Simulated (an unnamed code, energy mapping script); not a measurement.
# CrPdO2: energy mapping under LDA+U (2.8 eV), part 2 of 2

Aim: the exchange couplings of CrPdO2 from the energies of a few collinear orders, and the ordering temperature that they give.

LDA with U = 2.8 eV on Cr d, ortho-atomic projectors, JTH files, D4 dispersion; plane waves, U on orthogonalised atomic orbitals unless named otherwise, collinear spin, no spin–orbit coupling.

So far. Step 3 (Parallel start in cell A (8 atoms)): The run ends ferromagnetic. Step 4 (Compensated +− start in cell A (8 atoms)): The run ends antiferromagnetic, 0.44 meV a magnetic atom above the parallel order of its cell (energies taken at zero occupation width, not the printed F).

**6. Run 4 (parallel; cell C, 12 atoms)**

The parallel order again, as the reference for this cell.

input.yaml

```yaml
crystal:
  lattice:
    - [-4.41616887, -2.549676286, 0.0]
    - [-4.41616887, 2.549676286, 0.0]
    - [-1.47205629, -0.849892095, -6.01939764]
  atoms:
    - { symbol: Cr, position: [0.166666667, 0.666666667, 0.5], spin: 3.0 }
    - { symbol: Cr, position: [0.833333333, 0.333333333, 0.5], spin: 3.0 }
    - { symbol: Cr, position: [0.5, 0.0, 0.5], spin: 3.0 }
    - { symbol: Pd, position: [0.666666667, 0.666666667, 0.0] }
    - { symbol: Pd, position: [0.333333333, 0.333333333, 0.0] }
    - { symbol: Pd, position: [0.0, 0.0, 0.0] }
    - { symbol: O, position: [0.555340757, 0.666666667, 0.33397773] }
    - { symbol: O, position: [0.222007423, 0.333333333, 0.33397773] }
    - { symbol: O, position: [0.88867409, 0.0, 0.33397773] }
    - { symbol: O, position: [0.777992577, 0.666666667, 0.66602227] }
    - { symbol: O, position: [0.444659243, 0.333333333, 0.66602227] }
    - { symbol: O, position: [0.11132591, 0.0, 0.66602227] }
magnetization:
  spin_polarized: true
kpoints:
  mp_grid: { grid: [9, 9, 6] }
hamiltonian:
  xc: lda
  hubbard:
    sites:
      - { species: Cr, l: d, u_eff: 2.8 }
      - { site: 0, l: d, u_eff: 2.8, starting_ns: [{ spin: up, occupation_matrix: cr1_major }, { spin: down, occupation_matrix: cr1_minor }] }
      - { site: 1, l: d, u_eff: 2.8, starting_ns: [{ spin: up, occupation_matrix: cr1_major }, { spin: down, occupation_matrix: cr1_minor }] }
      - { site: 2, l: d, u_eff: 2.8, starting_ns: [{ spin: up, occupation_matrix: cr1_major }, { spin: down, occupation_matrix: cr1_minor }] }
    projectors: ortho-atomic
    occupation_matrices:
      cr1_major:
        matrix:
          - [0.982, 0.0, 0.0, 0.0, 0.0]
          - [0.0, 0.595, 0.0, 0.0, -0.28]
          - [0.0, 0.0, 0.595, -0.28, 0.0]
          - [0.0, 0.0, -0.28, 0.77, 0.0]
          - [0.0, -0.28, 0.0, 0.0, 0.77]
      cr1_minor:
        matrix:
          - [0.085, 0.0, 0.0, 0.0, 0.0]
          - [0.0, 0.201, 0.0, 0.0, 0.08]
          - [0.0, 0.0, 0.201, 0.08, 0.0]
          - [0.0, 0.0, 0.08, 0.166, 0.0]
          - [0.0, 0.08, 0.0, 0.0, 0.166]
  pseudopotentials: { kind: paw, source: jth }
  dispersion: d4
scf:
  occupations: { method: fermi_dirac, width: 0.05 }
output:
  eigenvalues: true
```

The run is started by

```console
> dft run input.yaml --threads 4 --pin off --max-ram 8192MiB --backend cpu --events-out ev --progress --plain --runs-dir out
```

What it wrote:

```text
[...]
with nothing else changed it takes a maximum of at least 8.98 GiB, with nothing to spare, and 9.88 GiB leaves up to a tenth: --max-ram 9.88GiB where that set the maximum, else more of the term that did, and with no share typed, where 9.88 GiB is over 0.88 of the host's memory or its container's limit, a share of 0.88 or more that holds the maximum too (--max-ram-frac F), where one does; The budget is ten elevenths of [...]
```

Elapsed: 11 s, on 4 threads of Arm Neoverse V1, shared host; peak memory 3.3 GiB.

The input was rejected at the start.

The program's message: “Error: memory limit exceeded: the `cold-start seed` phase needs 8.98 GiB against the run's memory maximum of 8.00 GiB; largest carriers: wavefunctions 5.60 GiB, hubbard atomic tables 2.77 GiB, unmodel …”

**7. Run 5 (parallel; cell D, 8 atoms)**

The parallel order again, as the reference for this cell.

This run holds the same structure in another cell (α 105.8 → 97.8°, β 90.0 → 103.6°).

input.yaml

```yaml
crystal:
  lattice:
    - [-2.94411258, 0.0, 0.0]
    - [0.0, 5.099352572, 0.0]
    - [1.47205629, -0.849892095, -6.01939764]
  atoms:
    - { symbol: Cr, position: [0.25, 0.75, 0.5], spin: 3.0 }
    - { symbol: Cr, position: [0.75, 0.25, 0.5], spin: 3.0 }
    - { symbol: Pd, position: [0.0, 0.0, 0.0] }
    - { symbol: Pd, position: [0.5, 0.5, 0.0] }
    - { symbol: O, position: [0.666988865, 0.555662955, 0.33397773] }
    - { symbol: O, position: [0.166988865, 0.055662955, 0.33397773] }
    - { symbol: O, position: [0.833011135, 0.944337045, 0.66602227] }
    - { symbol: O, position: [0.333011135, 0.444337045, 0.66602227] }
magnetization:
  spin_polarized: true
kpoints:
  mp_grid: { grid: [13, 7, 13] }
hamiltonian:
  xc: lda
  hubbard:
    sites:
      - { species: Cr, l: d, u_eff: 2.8 }
      - { site: 0, l: d, u_eff: 2.8, starting_ns: [{ spin: up, occupation_matrix: cr1_major }, { spin: down, occupation_matrix: cr1_minor }] }
      - { site: 1, l: d, u_eff: 2.8, starting_ns: [{ spin: up, occupation_matrix: cr1_major }, { spin: down, occupation_matrix: cr1_minor }] }
    projectors: ortho-atomic
    occupation_matrices:
      cr1_major:
        matrix:
          - [0.982, 0.0, 0.0, 0.0, 0.0]
          - [0.0, 0.595, 0.0, 0.0, -0.28]
          - [0.0, 0.0, 0.595, -0.28, 0.0]
          - [0.0, 0.0, -0.28, 0.77, 0.0]
          - [0.0, -0.28, 0.0, 0.0, 0.77]
      cr1_minor:
        matrix:
          - [0.085, 0.0, 0.0, 0.0, 0.0]
          - [0.0, 0.201, 0.0, 0.0, 0.08]
          - [0.0, 0.0, 0.201, 0.08, 0.0]
          - [0.0, 0.0, 0.08, 0.166, 0.0]
          - [0.0, 0.08, 0.0, 0.0, 0.166]
  pseudopotentials: { kind: paw, source: jth }
  dispersion: d4
scf:
  occupations: { method: fermi_dirac, width: 0.05 }
output:
  eigenvalues: true
```

What it wrote:

```text
[...]
with nothing else changed it takes a maximum of at least 9.22 GiB, with nothing to spare, and 10.14 GiB leaves up to a tenth: --max-ram 10.14GiB where that set the maximum, else more of the term that did, and with no share typed, where 10.14 GiB is over 0.88 of the host's memory or its container's limit, a share of 0.88 or more that holds the maximum too (--max-ram-frac F), where one does; The budget is ten elevenths [...]
```

Run time: 8.9 s. Hardware: 4 threads; peak memory 3.3 GiB.

The program refused the input before any cycle.

The program's message: “Error: memory limit exceeded: the `cold-start seed` phase needs 9.21 GiB against the run's memory maximum of 8.00 GiB; largest carriers: wavefunctions 5.75 GiB, hubbard atomic tables 2.83 GiB, unmodel …”

**8. Parallel start in cell E (8 atoms)**

A new cell needs its own zero of energy.

This run holds the same structure in another cell (b 5.099 → 2.944 Å, c 6.255 → 12.158 Å, α 105.8 → 83.0°, β 90.0 → 83.0°, γ 90.0 → 60.0°).

input.yaml, the sections that differ from step 7:

```yaml
crystal:
  lattice:
    - [1.47205629, -2.549676286, 0.0]
    - [2.94411258, 0.0, 0.0]
    - [1.47205629, -0.849892096, 12.03879528]
  atoms:
    - { symbol: Cr, position: [0.75, 0.75, 0.75], spin: 3.0 }
    - { symbol: Cr, position: [0.25, 0.25, 0.25], spin: 3.0 }
    - { symbol: Pd, position: [0.0, 0.0, 0.0] }
    - { symbol: Pd, position: [0.5, 0.5, 0.5] }
    - { symbol: O, position: [0.555662955, 0.555662955, 0.333011135] }
    - { symbol: O, position: [0.055662955, 0.055662955, 0.833011135] }
    - { symbol: O, position: [0.944337045, 0.944337045, 0.166988865] }
    - { symbol: O, position: [0.444337045, 0.444337045, 0.666988865] }
kpoints:
  mp_grid: { grid: [14, 14, 14] }
# magnetization, hamiltonian, scf, output: as in step 7
```

What it wrote:

```text
[...]
with nothing else changed it takes a maximum of at least 8.29 GiB, with nothing to spare, and 9.12 GiB leaves up to a tenth: --max-ram 9.12GiB where that set the maximum, else more of the term that did, and with no share typed, where 9.12 GiB is over 0.88 of the host's memory or its container's limit, a share of 0.88 or more that holds the maximum too (--max-ram-frac F), where one does; The budget is ten elevenths of [...]
```

Run time: 7.3 s. Hardware: 4 threads; peak memory 3 GiB.

The input was rejected at the start.

The program's message: “Error: memory limit exceeded: the `cold-start seed` phase needs 8.29 GiB against the run's memory maximum of 8.00 GiB; largest carriers: wavefunctions 5.14 GiB, hubbard atomic tables 2.53 GiB, unmodel …”

**9. The fit**

Each energy difference is a sum of couplings weighted by the pairs that the order reverses. A few near shells are fitted to the differences by least squares. Energies are those extrapolated to zero occupation width, not the free energies F.

The orders that converged (zero: parallel moments in the same cell):

| order | atoms | energy (meV a magnetic atom) | moments (μB) | moments kept as typed | opposed neighbours at 2.94 Å |
| --- | --- | --- | --- | --- | --- |
| parallel in cell A | 8 | 0.00 | 2.42 | yes | 0 |
| compensated +− in cell A | 8 | 0.44 | 2.38 | yes | 4 |

Fitted to E = −Σ J e·e over ordered pairs of unit vectors (J > 0 favours parallel moments):

| pair | distance (Å) | neighbours | J (meV) |
| --- | --- | --- | --- |
| Cr–Cr | 2.94 | 6 | 0.0549 |

These orders cannot tell some unfitted shells from fitted ones: the value at 2.94 Å holds J(2.94) + J(5.10); other unfitted shells add to the values wholly or in part. No temperature is drawn.

Limits of this fit: the energies lie within 0.5 meV, near the precision of the runs; one energy difference fixes this value, which holds the part of every shell that the order reverses; 4 of the orders did not finish or lost their signs.

**10. Summary of results**

```json
{
  "lowest order tried": "parallel",
  "largest fitted value (a combination of shells), Cr–Cr at 2.94 Å": "0.0549 meV"
}
```

Of the orders tried, CrPdO2 prefers parallel moments under LDA+U (2.8 eV). The margin is only 0.44 meV a magnetic atom, within reach of the numerical errors of such runs. How the layers stack magnetically is not fixed by these couplings. Orders that were not tried, spirals among them, may lie lower. All orders lie within 0.44 meV a magnetic atom, near the precision of such runs, so the fitted couplings are only known to be small. The largest fitted value is 0.055 meV, at 2.94 Å. It is a combination of shells that these orders cannot split, so neither its size nor its sign can be laid on that pair alone. The orders also reverse pairs at 5.10 Å, which are not fitted, so the fitted values hold their part too. No fitted order reverses the pairs at 5.89 Å, so their coupling is unknown and is set to zero in the model. 1 energy difference fixes 1 coupling with none to spare, so the fit tests nothing. In the fitted orders moments change by up to 1.7 % against the parallel run of the same cell, so their size stays put. Every order is gapless on its mesh at this level. In a metal exchange reaches farther, and a short model of fixed moments is less apt; where the compound is in fact an insulator, these couplings come from a wrongly metallic state. With a near shell that the orders cannot separate, no temperature is given.

[Logs and program files are shortened in this print: banners, set-up blocks, solver, clock and traceback lines can be left out without a mark of their own.]

[Logs are printed without paths, hosts, clocks, repeated set-up lines and the standing remarks that a program may print on its own settings, such as how far it seeks lower states.]

[Hosts, paths, dates, database ids (printed as entryN), source tags and the programs' standing remarks are cut or masked in the printed files.]

[Where a cell is said to come from a database of computed structures, the database is the Materials Project.]
